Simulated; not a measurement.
# Simulated XPS, UPS and emission spectra of Rb2ThSi3O9, part 2 of 2

What would valence photoemission of Rb2ThSi3O9 look like, and what sets its shape? Spin–orbit coupling is left out of the bands unless a step names it.

DFT, PBE, plane-wave PAW, default files, scalar-relativistic (the session's first sound run).

So far, gap on the k-mesh (eV): step 2 (the base run, PBE) 4.67; step 3 (with a Hubbard U, PBE+U) 4.65.

### Step 4. With RPBE

This step: DFT, RPBE, plane-wave PAW, default files, scalar-relativistic.

The run is repeated with RPBE on the same cell, to see how much the levels hang on the functional.

Contents of input.yaml:

```yaml
crystal:
  lattice:
    - [7.3064, 0.0, 0.0]
    - [-3.6532, 6.3275280102, 0.0]
    - [0.0, 0.0, 10.604]
  atoms:
    - { symbol: Th, position: [0.0, 0.0, 0.5] }
    - { symbol: Th, position: [0.0, 0.0, 0.0] }
    - { symbol: Rb, position: [0.6666666667, 0.3333333333, 0.44068] }
    - { symbol: Rb, position: [0.3333333333, 0.6666666667, 0.94068] }
    - { symbol: Rb, position: [0.3333333333, 0.6666666667, 0.55932] }
    - { symbol: Rb, position: [0.6666666667, 0.3333333333, 0.05932] }
    - { symbol: Si, position: [0.7325, 0.134, 0.75] }
    - { symbol: Si, position: [0.134, 0.4015, 0.25] }
[... 18 atom lines left out ...]
    - { symbol: O, position: [0.7574, 0.032, 0.6224] }
    - { symbol: O, position: [0.032, 0.2746, 0.1224] }
    - { symbol: O, position: [0.2746, 0.2426, 0.6224] }
    - { symbol: O, position: [0.2426, 0.968, 0.1224] }
kpoints:
  mp_grid: { grid: [3, 3, 2] }
  band_path:
    path:
      - [[0.0, 0.0, 0.0], [0.5, 0.0, 0.0], [0.333333, 0.333333, 0.0], [0.0, 0.0, 0.0], [0.0, 0.0, 0.5], [0.5, 0.0, 0.5], [0.333333, 0.333333, 0.5], [0.0, 0.0, 0.5]]
      - [[0.5, 0.0, 0.5], [0.5, 0.0, 0.0]]
      - [[0.333333, 0.333333, 0.5], [0.333333, 0.333333, 0.0]]
    npoints: 6
scf:
  occupations: { method: fermi_dirac, width: 0.02 }
  n_extra_bands: 40
hamiltonian:
  xc: rpbe
  pseudopotentials: { kind: paw }
output:
  forces: true
  stress: true
  dos:
    projected:
      site_lists:
        Th1: [0, 1]
        Rb3: [2, 3, 4, 5]
        Si7: [6, 7, 8, 9, 10, 11]
        O13: [12, 13, 14, 15, 16, 17]
        O19: [18, 19, 20, 21, 22, 23, 24, 25, 26, 27, 28, 29]
    de: 0.05
    e_range: [-30, 12]
    nscf_kmesh: { grid: [6, 6, 4] }
  fatbands: true
```

Started as:

```
$ dft run input.yaml --threads 4 --pin off --max-ram 8192MiB --backend cpu --events-out ev --progress --plain --runs-dir out
```

Wall time 1.7 min (4 threads of Arm Neoverse V2, shared host); peak memory 2.7 GiB; 6.6 min of CPU time.

This step gave:

* free energy: -53720.3357 eV
* Fermi energy: 7.166 eV
* pressure: 7.540 GPa
* gap on the k-mesh: 4.936 eV
* share of occupied states in no projected shell: 0.008 of the occupied states in the window
* gap on the path: 4.921 eV
* least direct gap on the path: 4.996 eV
* valence top on path: 0.0146 eV

The electronic bands at the labelled points (eV, zero at the valence-band maximum; v1 is the highest filled band, c1 the lowest empty one):

```tsv
point	v4	v3	v2	v1	c1	c2	c3	c4
Γ	-0.32	-0.07	-0.07	-0.06	4.94	5.73	5.84	6.05
halfway	-0.35	-0.12	-0.10	-0.02	5.36	5.72	5.83	6.05
M	-0.28	-0.17	-0.12	0.01	5.70	5.83	6.03	6.07
halfway	-0.33	-0.14	-0.12	0.01	5.70	5.83	6.05	6.08
K	-0.42	-0.12	-0.12	0.00	5.70	5.83	6.06	6.08
halfway	-0.34	-0.13	-0.10	-0.01	5.49	5.71	5.83	6.05
Γ	-0.32	-0.07	-0.07	-0.06	4.94	5.73	5.84	6.05
halfway	-0.28	-0.15	-0.15	-0.10	5.12	5.75	5.82	6.07
A	-0.34	-0.34	-0.19	-0.19	5.62	5.62	5.78	5.78
halfway	-0.28	-0.28	-0.19	-0.19	5.77	5.77	5.95	5.95
L	-0.26	-0.26	-0.19	-0.19	5.76	5.76	6.11	6.11
halfway	-0.26	-0.26	-0.19	-0.19	5.76	5.76	6.11	6.11
H	-0.26	-0.26	-0.20	-0.20	5.76	5.76	6.11	6.11
halfway	-0.27	-0.27	-0.19	-0.19	5.77	5.77	6.04	6.04
A	-0.34	-0.34	-0.19	-0.19	5.62	5.62	5.78	5.78
jump to L	-0.26	-0.26	-0.19	-0.19	5.76	5.76	6.11	6.11
halfway	-0.27	-0.19	-0.16	-0.05	5.72	5.80	6.07	6.10
M	-0.28	-0.17	-0.12	0.01	5.70	5.83	6.03	6.07
jump to H	-0.26	-0.26	-0.20	-0.20	5.76	5.76	6.11	6.11
halfway	-0.36	-0.16	-0.16	-0.06	5.71	5.80	6.07	6.10
K	-0.42	-0.12	-0.12	0.00	5.70	5.83	6.06	6.08
```

Of the projections kept (Th s, Th d, Th f, Rb s, Rb p, Si s, Si p, O s, O p, not projected), the largest for each band there; the rest of the weight can lie on other orbitals:

```tsv
point	v4	v3	v2	v1	c1	c2	c3	c4
Γ	O p 0.96	O p 0.94	O p 0.94	O p 0.95	Rb s 0.62	Th f 0.97	Th f 0.99	Th f 0.88
M	O p 0.92	O p 0.98	O p 0.98	O p 0.95	Th f 0.96	Th f 0.98	Th f 0.72	Th f 0.87
K	O p 0.93	O p 0.97	O p 0.97	O p 0.96	Th f 0.95	Th f 0.98	Th f 0.93	Th f 0.91
Γ	O p 0.96	O p 0.94	O p 0.94	O p 0.95	Rb s 0.62	Th f 0.97	Th f 0.99	Th f 0.88
A	O p 0.92	O p 0.92	O p 0.95	O p 0.95	Rb s 0.59	Rb s 0.59	Th f 0.98	Th f 0.98
L	O p 0.95	O p 0.95	O p 0.95	O p 0.95	Th f 0.96	Th f 0.96	Th f 0.93	Th f 0.93
```

The DOS has structure finer than the step of the table below, so its rows give means over 1 eV, whole bins alone (the curve runs from -26.1 to 8.78 eV). Peaks (eV: height): total -24.6: 80, -17.5: 61.2, -8.7: 108, 6.2: 63.9; O 2p -2.2: 37.7, -1.5: 39.6, -1.3: 35.2, -0.8: 42.9; Rb 4p -8.7: 105; Si 3p -17.5: 7.69, -16.6: 4.64, -5.5: 5.41, -4.3: 4.54; Th 6d -3.8: 2.39, 7.0: 13.2, 7.3: 18.6.

* holds the states left over by the projection beside any projected weight of its own. Table of DOS by E, zero at the valence-band maximum; means over each step; 7 of 14 lines; values in states/eV/cell:

```tsv
E (eV)	total	O 2p	Rb 4p	Si 3p	Th 6d	O 2s	Si 3s
-25	8.00	0.0112	1.5e-4	0.0577	0.0195	0.00122	0.00198
-24	0	0	0	0	0	0	0
-23	0	0	0	0	0	0	0
-22	0	0	0	0	0	0	0
-21	0	0	0	0	0	0	0
-20	0	0	0	0	0	0	0
-19	4.00	0.103	7.7e-4	0.245	0.0289	2.56	0.898
-18	12.3	0.184	0.00380	1.32	0.0604	8.66	1.02
-17	19.5	0.217	0.00957	2.30	0.656	14.2	0.239
-16	0.188	0.00188	1.3e-4	0.0264	1.6e-4	0.144	1.7e-4
-15	0	0	0	0	0	0	0
-14	3.95	0.454	0.00114	0.0695	8.1e-4	0.477	0.107
-13	8.05	0.801	0.00349	0.231	0.00106	1.23	0.0795
-12	0	0	0	0	0	0	0
-11	0	0	0	0	0	0	0
-10	0	0	0	0	0	0	0
-9	24.0	0.278	23.4	0.112	0.0411	0.0463	0.00766
-8	0	0	0	0	0	0	0
-7	8.00	5.28	0.0136	0.485	0.0825	0.564	1.36
-6	3.02	2.28	0	0.657	0.0119	7.6e-4	9.5e-4
-5	2.19	1.59	0	0.266	0.101	0.0851	0.0978
-4	16.2	12.0	0	1.77	0.776	0.772	0.287
-3	10.8	8.32	0	1.01	0.162	0.515	0.106
-2	29.8	26.1	0	0.684	1.07	0.266	0.0309
-1	26.7	24.1	0	0.478	0.453	0.201	0.0186
0	11.3	10.7	0	0.0348	0.119	0.0192	0.00129
1	0	0	0	0	0	0	0
2	0	0	0	0	0	0	0
3	0	0	0	0	0	0	0
4	0	0	0	0	0	0	0
5	0.334	0.00875	0	0.00333	0.00201	0.0605	0.0102
6	21.4	0.567	0	0.432	0.263	0.429	0.126
7	23.8	1.94	0	1.00	7.70	0.654	0.457
8	13.7	0.880	0	1.54	1.93	0.721	0.642
```

This run's widths, added to any smearing of the DOS itself: Gaussian 0.2 eV, Lorentzian 0.05 eV. The intensity by binding energy, zero at the valence-band maximum; values in % of the maximum within 13 eV:

```tsv
binding energy (eV)	21.2 eV	60 eV	150 eV	1486.7 eV	5950 eV
-1	0.425	0.430	0.433	0.0252	0.0149
0	29.5	29.4	29.5	1.06	0.384
1	57.1	58.5	57.3	3.25	1.41
2	68.6	67.3	67.7	3.37	2.00
3	48.0	50.6	53.4	3.77	1.92
4	34.7	33.2	35.9	2.21	1.77
5	1.06	1.06	1.18	0.0946	0.0749
6	0.766	0.787	0.882	0.0818	0.0665
7	29.5	31.6	37.9	3.63	2.71
8	-	0.384	0.701	0.552	0.551
9	-	6.70	22.3	30.1	30.1
10	-	0.113	0.236	0.216	0.230
11	-	0.0784	0.133	0.0841	0.112
12	-	0.105	0.161	0.0870	0.171
13	-	1.10	1.46	0.889	2.38
14	-	0.563	0.752	0.443	1.17
15	-	0.132	0.280	0.0985	0.166
16	-	0.322	0.931	0.239	0.230
17	-	15.7	48.4	11.7	9.07
18	-	3.25	9.92	2.44	2.01
19	-	0.954	2.89	0.721	0.571
20	-	0.139	0.404	0.107	0.0989
21	-	0.0478	0.131	0.0410	0.0500
22	-	0.0305	0.0846	0.0349	0.0544
23	-	0.0272	0.0875	0.0558	0.106
24	-	0.0698	0.324	0.311	0.653
25	-	0.271	1.40	1.43	3.03
26	-	0.0216	0.0830	0.0703	0.144
```

Spectra as before, but with a recipe of its own (widths, and in some runs the light), which changes peak heights and what is resolved: Gaussian 0.2 eV, Lorentzian 0.05 eV plus 0 times the binding energy, unpolarised light, analyser at 60°, Fermi edge at 20 K; some photon energies differ too.

The two runs compared:

```tsv
quantity	this run	base run	difference
gap on the path (eV)	4.9213	4.6517	0.270
least direct gap on the path (eV)	4.9963	4.7312	0.265
gap on the k-mesh (eV)	4.9360	4.6670	0.269
```

One result that differs is the gap on the path, 4.92 eV against 4.65 eV.

At this level the gap is 4.92 eV on the path.

### Step 5. With r²SCAN

This step: DFT, r2SCAN, plane-wave PAW, default files, scalar-relativistic.

The run is repeated with r²SCAN on the same cell, to see how much the levels hang on the functional.

Edit input.yaml of step 4 so:

```diff
@@ -48,3 +48,3 @@
 hamiltonian:
-  xc: rpbe
+  xc: r2scan
   pseudopotentials: { kind: paw }
```

Elapsed: 2.5 min, on 4 threads; peak memory 3.9 GiB.

This step gave:

```yaml
free_energy: -53716.7273 eV
fermi_energy: 6.750 eV
pressure: 1.484 GPa
gap_on_the_k_mesh: 5.245 eV
share_of_occupied_states_in_no_projected_shell: 0.0081 of the occupied states in the window
gap_on_the_path: 5.229 eV
least_direct_gap_on_the_path: 5.308 eV
valence_top_on_path: 0.0155 eV
```

The electronic bands at the labelled points (eV, zero at the valence-band maximum; v1 is the highest filled band, c1 the lowest empty one):

```tsv
point	v4	v3	v2	v1	c1	c2
Γ	-0.33	-0.07	-0.07	-0.06	5.25	6.34
halfway	-0.37	-0.12	-0.10	-0.02	5.69	6.31
M	-0.28	-0.18	-0.13	0.02	6.28	6.46
halfway	-0.34	-0.14	-0.13	0.01	6.28	6.46
K	-0.43	-0.12	-0.12	0.00	6.28	6.46
halfway	-0.34	-0.13	-0.10	-0.01	5.82	6.30
Γ	-0.33	-0.07	-0.07	-0.06	5.25	6.34
halfway	-0.29	-0.15	-0.15	-0.10	5.43	6.36
A	-0.35	-0.35	-0.20	-0.20	5.94	5.94
halfway	-0.29	-0.29	-0.19	-0.19	6.29	6.29
L	-0.26	-0.26	-0.19	-0.19	6.36	6.36
halfway	-0.26	-0.26	-0.20	-0.20	6.36	6.36
H	-0.27	-0.27	-0.20	-0.20	6.36	6.36
halfway	-0.28	-0.28	-0.20	-0.20	6.36	6.36
A	-0.35	-0.35	-0.20	-0.20	5.94	5.94
jump to L	-0.26	-0.26	-0.19	-0.19	6.36	6.36
halfway	-0.28	-0.19	-0.17	-0.05	6.30	6.43
M	-0.28	-0.18	-0.13	0.02	6.28	6.46
jump to H	-0.27	-0.27	-0.20	-0.20	6.36	6.36
halfway	-0.36	-0.17	-0.17	-0.06	6.30	6.42
K	-0.43	-0.12	-0.12	0.00	6.28	6.46
```

Of the projections kept (Th s, Th d, Th f, Rb s, Rb p, Si s, Si p, O s, O p, not projected), the largest for each band there; the rest of the weight can lie on other orbitals:

```tsv
point	v4	v3	v2	v1	c1	c2
Γ	O p 0.96	O p 0.94	O p 0.94	O p 0.95	Rb s 0.63	Th f 0.96
M	O p 0.93	O p 0.98	O p 0.98	O p 0.95	Th f 0.92	Th f 0.97
K	O p 0.94	O p 0.97	O p 0.97	O p 0.96	Th f 0.92	Th f 0.97
Γ	O p 0.96	O p 0.94	O p 0.94	O p 0.95	Rb s 0.63	Th f 0.96
A	O p 0.92	O p 0.92	O p 0.94	O p 0.94	Rb s 0.61	Rb s 0.61
L	O p 0.95	O p 0.95	O p 0.95	O p 0.95	Th f 0.93	Th f 0.93
```

This run's widths, added to any smearing of the DOS itself: Gaussian 0.45 eV, Lorentzian 0.1 eV plus 0.08 an eV of depth. The intensity by binding energy, zero at the valence-band maximum; values in % of the maximum within 13 eV:

```tsv
binding energy (eV)	21.2 eV	40.8 eV	1486.7 eV	5414.7 eV
-1	1.94	2.04	0.638	0.669
0	41.4	41.8	4.59	2.56
1	81.0	81.8	11.7	6.79
2	87.1	86.5	11.6	8.80
3	37.9	38.6	8.38	6.20
4	38.0	37.6	8.59	7.97
5	12.9	13.2	4.43	4.35
6	9.73	10.4	4.19	4.11
7	13.0	14.8	10.7	10.6
8	-	9.43	25.4	25.7
9	-	19.3	95.9	96.0
10	-	4.10	17.0	18.4
11	-	2.18	6.47	9.06
12	-	2.73	5.87	11.9
13	-	7.55	12.9	35.0
14	-	15.5	24.9	72.5
15	-	4.87	9.61	21.8
16	-	3.32	9.25	13.2
17	-	6.10	20.6	21.6
18	-	11.6	39.6	40.8
19	-	9.07	31.7	32.3
20	-	5.11	18.8	18.7
21	-	2.46	9.69	10.7
22	-	1.20	5.86	8.25
23	-	0.760	5.92	10.5
24	-	0.606	9.84	20.2
25	-	0.633	19.8	42.7
26	-	0.496	15.6	33.8
```

Spectra as before, but with a recipe of its own (widths, and in some runs the light), which changes peak heights and what is resolved: Gaussian 0.45 eV, Lorentzian 0.1 eV plus 0.08 times the binding energy, linear light, analyser at 10°, Fermi edge at 20 K; some photon energies differ too.

Side by side:

```tsv
quantity	this run	base run	difference
gap on the path (eV)	5.2292	4.6517	0.577
least direct gap on the path (eV)	5.3079	4.7312	0.577
gap on the k-mesh (eV)	5.2448	4.6670	0.578
```

The two runs differ clearly in the gap on the path: 5.23 eV against 4.65 eV.

At this level the gap is 5.23 eV on the path.

### Step 6. Other settings

This step: DFT, PBE, plane-wave PAW, default files, scalar-relativistic; changed: basis.ecutwfc = "51.4 Ry", scf.convergence.dr2_threshold = 1e-11, scf.occupations.method = "tetrahedron_uncorrected".

Some settings are changed to see whether the read-outs move.

Edit input.yaml of step 5 so:

```diff
@@ -38,13 +38,8 @@
   mp_grid: { grid: [3, 3, 2] }
-  band_path:
-    path:
-      - [[0.0, 0.0, 0.0], [0.5, 0.0, 0.0], [0.333333, 0.333333, 0.0], [0.0, 0.0, 0.0], [0.0, 0.0, 0.5], [0.5, 0.0, 0.5], [0.333333, 0.333333, 0.5], [0.0, 0.0, 0.5]]
-      - [[0.5, 0.0, 0.5], [0.5, 0.0, 0.0]]
-      - [[0.333333, 0.333333, 0.5], [0.333333, 0.333333, 0.0]]
-    npoints: 6
 scf:
-  occupations: { method: fermi_dirac, width: 0.02 }
+  occupations: { method: tetrahedron_uncorrected }
   n_extra_bands: 40
+  convergence: { dr2_threshold: 1.0e-11 }
 hamiltonian:
-  xc: r2scan
+  xc: pbe
   pseudopotentials: { kind: paw }
@@ -64,2 +59,3 @@
     nscf_kmesh: { grid: [6, 6, 4] }
-  fatbands: true
+basis:
+  ecutwfc: "51.4 Ry"
```

The job ended after 71 s (4 threads; peak memory 3.9 GiB; 4.7 min of CPU time).

A gap read on the k-mesh alone can miss the band edges.

This step gave:

| Property | Result |
| --- | --- |
| free energy | -53607.2934 eV |
| Fermi energy | 4.506 eV |
| pressure | 4.684 GPa |
| gap on the k-mesh | 4.668 eV |

The DOS has structure finer than the step of the table below, so its rows give means over 1 eV, whole bins alone (the curve runs from -26.0 to 8.59 eV). Peaks (eV: height): total -24.5: 80, -17.4: 67.3, -8.6: 96.8, 6.2: 68.7; O 2p -2.2: 35.2, -1.5: 35.5, -1.3: 35.1, -0.8: 33.2; Rb 4p -8.9: 33.7, -8.6: 94.7; Si 3p -18.2: 5.27, -17.4: 8.57, -5.6: 8.66, -4.3: 4.41; Th 6d -2.4: 2.10, 7.2: 17.5.

* holds the states left over by the projection beside any projected weight of its own. DOS against E, zero at the valence-band maximum; means over each step; 7 of 14 lines; values in states/eV/cell:

```tsv
E (eV)	total	O 2p	Rb 4p	Si 3p	Th 6d	O 2s	Rb 5p*
-25	4.39	0.00622	0	0.0319	0.0108	6.8e-4	0
-24	3.61	0.00512	0	0.0263	0.00889	5.6e-4	0
-23	0	0	0	0	0	0	0
-22	0	0	0	0	0	0	0
-21	0	0	0	0	0	0	0
-20	0	0	0	0	0	0	0
-19	4.00	0.105	8.2e-4	0.245	0.0293	2.55	0
-18	8.33	0.161	0.00220	0.827	0.0599	5.86	0
-17	22.1	0.237	0.0108	2.64	0.582	15.8	0
-16	1.59	0.0170	9.6e-4	0.207	0.0768	1.22	0
-15	0	0	0	0	0	0	0
-14	2.41	0.288	6.7e-4	0.0419	5.0e-4	0.286	0
-13	9.59	0.986	0.00412	0.268	0.00151	1.45	0
-12	0	0	0	0	0	0	0
-11	0	0	0	0	0	0	0
-10	0	0	0	0	0	0	0
-9	23.6	0.300	23.0	0.122	0.0439	0.0491	0.00469
-8	0.385	0.00375	0.380	2.2e-4	6.1e-4	2.9e-4	4.0e-5
-7	8.00	5.25	0.0412	0.491	0.0833	0.576	0.0750
-6	3.98	3.01	0	0.872	0.0143	1.0e-3	0.0681
-5	1.30	0.907	0	0.0605	0.105	0.0893	0.0153
-4	16.3	12.1	0	1.79	0.781	0.792	0.239
-3	10.7	8.18	0	0.986	0.168	0.515	0.167
-2	29.8	26.1	0	0.702	1.09	0.273	0.713
-1	26.5	23.9	0	0.476	0.451	0.205	0.530
0	11.4	10.7	0	0.0354	0.121	0.0198	0.118
1	0	0	0	0	0	0	0
2	0	0	0	0	0	0	0
3	0	0	0	0	0	0	0
4	0	0	0	0	0	0	0
5	0.705	0.0250	0	0.00953	0.00494	0.119	0.0317
6	22.2	0.656	0	0.539	0.445	0.440	1.09
7	24.8	2.08	0	1.12	7.87	0.704	2.68
8	14.7	0.841	0	1.71	1.58	0.716	7.08
```

This run's widths, added to any smearing of the DOS itself: Gaussian 0.2 eV, Lorentzian 0.1 eV plus 0.03 an eV of depth. Intensity against binding energy, zero at the valence-band maximum; values in % of the maximum within 13 eV:

```tsv
binding energy (eV)	21.2 eV	100 eV	1486.7 eV	5950 eV
-1	1.21	1.25	0.175	0.172
0	33.8	33.9	1.86	0.939
1	67.6	68.3	5.66	3.10
2	75.1	74.2	5.67	4.33
3	43.0	46.3	5.60	3.75
4	38.2	38.9	4.42	4.31
5	4.99	5.36	0.985	0.988
6	4.01	4.44	1.07	1.07
7	21.2	25.2	6.59	6.23
8	-	2.74	10.2	10.3
9	-	4.29	40.6	40.7
10	-	0.788	2.87	3.30
11	-	0.716	1.37	2.22
12	-	1.16	1.70	4.14
13	-	7.60	11.4	36.7
14	-	4.25	5.93	18.2
15	-	2.54	2.36	4.23
16	-	9.01	6.73	7.16
17	-	34.2	25.7	28.2
18	-	25.5	19.1	19.7
19	-	11.5	8.67	8.34
20	-	3.14	2.54	2.82
21	-	1.18	1.19	1.78
22	-	0.785	1.16	2.22
23	-	0.881	2.13	4.79
24	-	3.03	10.4	25.0
25	-	3.44	12.2	29.3
26	-	-	-	-
```

Spectra as before, but with a recipe of its own (widths, and in some runs the light), which changes peak heights and what is resolved: Gaussian 0.2 eV, Lorentzian 0.1 eV plus 0.03 times the binding energy, linear light, analyser at 10°, Fermi edge at 77 K; some photon energies differ too.

Side by side:

```tsv
quantity	this run	base run	difference
gap on the k-mesh (eV)	4.6675	4.6670	5.2e-4
```

The gap on the k-mesh moves by 0.00 eV at most against the base run, so this change doesn't matter for them.

### Step 7. What came out

| Property | Result |
| --- | --- |
| least gap on the mesh and the path | 4.65 eV |
| strongest listed peak within 13 eV of the zero, at 1486.7 eV | 8.6 eV binding, mostly Rb 4p |
| strongest listed peak within 13 eV of the zero, at 21.2 eV | 1.6 eV binding, mostly O 2p |
| PBE (1.7 min on 4 threads) | gap 4.65 eV, highest Al Kα peak within 13 eV at 8.6 eV (Rb 4p) |
| +U (1.8 min on 4 threads) | gap 4.63 eV, highest Al Kα peak within 13 eV at 8.6 eV (Rb 4p) |
| RPBE (1.7 min on 4 threads) | gap 4.92 eV, highest Al Kα peak within 13 eV at 8.7 eV (Rb 4p) |
| r²SCAN (2.5 min on 4 threads) | gap 5.23 eV, highest Al Kα peak within 13 eV at 8.9 eV (Rb 4p) |
| other settings (71 s on 4 threads) | gap 4.67 eV, highest Al Kα peak within 13 eV at 8.6 eV (Rb 4p) |

What this shows: Rb2ThSi3O9 is an insulator or semiconductor at the base level (gap 4.65 eV), and its valence spectrum changes with photon energy as the shells' cross sections do. At 1486.7 eV the valence spectrum has its highest listed peak within 13 eV at 8.6 eV (Rb 4p). The shell named is the one with most of the intensity, cross sections included, not always the one with most states there. With Hubbard U added, the gap on the path moves from 4.65 to 4.63 eV. With RPBE, the gap on the path moves from 4.65 to 4.92 eV. With r²SCAN, the gap on the path moves from 4.65 to 5.23 eV. At 21.2 eV the area is led by O 2p (95 %), at 5950 eV by Th 6p (30 %), a shell that the model's window at 21.2 eV leaves out. These are Kohn–Sham levels; self-energy shifts and satellites are missing. Each run has its own recipe for the spectra (widths, photon energies, in some runs the light), so peak heights and places can differ between runs for that reason too. Semilocal Kohn–Sham gaps are too small as a rule. Spin–orbit coupling is left out, which matters for the heavy atoms here.

[Logs are printed without paths, hosts, clocks, repeated set-up lines and the standing remarks that a program may print on its own settings, such as how far it seeks lower states.]

[Hosts, paths, dates, database ids (printed as entryN), source tags and the programs' standing remarks are cut or masked in the printed files.]

[Maps of the electrostatic potential energy from the program leave out the sawtooth potential of an applied field or a dipole correction, so their vacuum need not be flat; work functions include it.]

[Peak lists hold at most the 14 tallest peaks of each spectrum; further lines can be left out.]
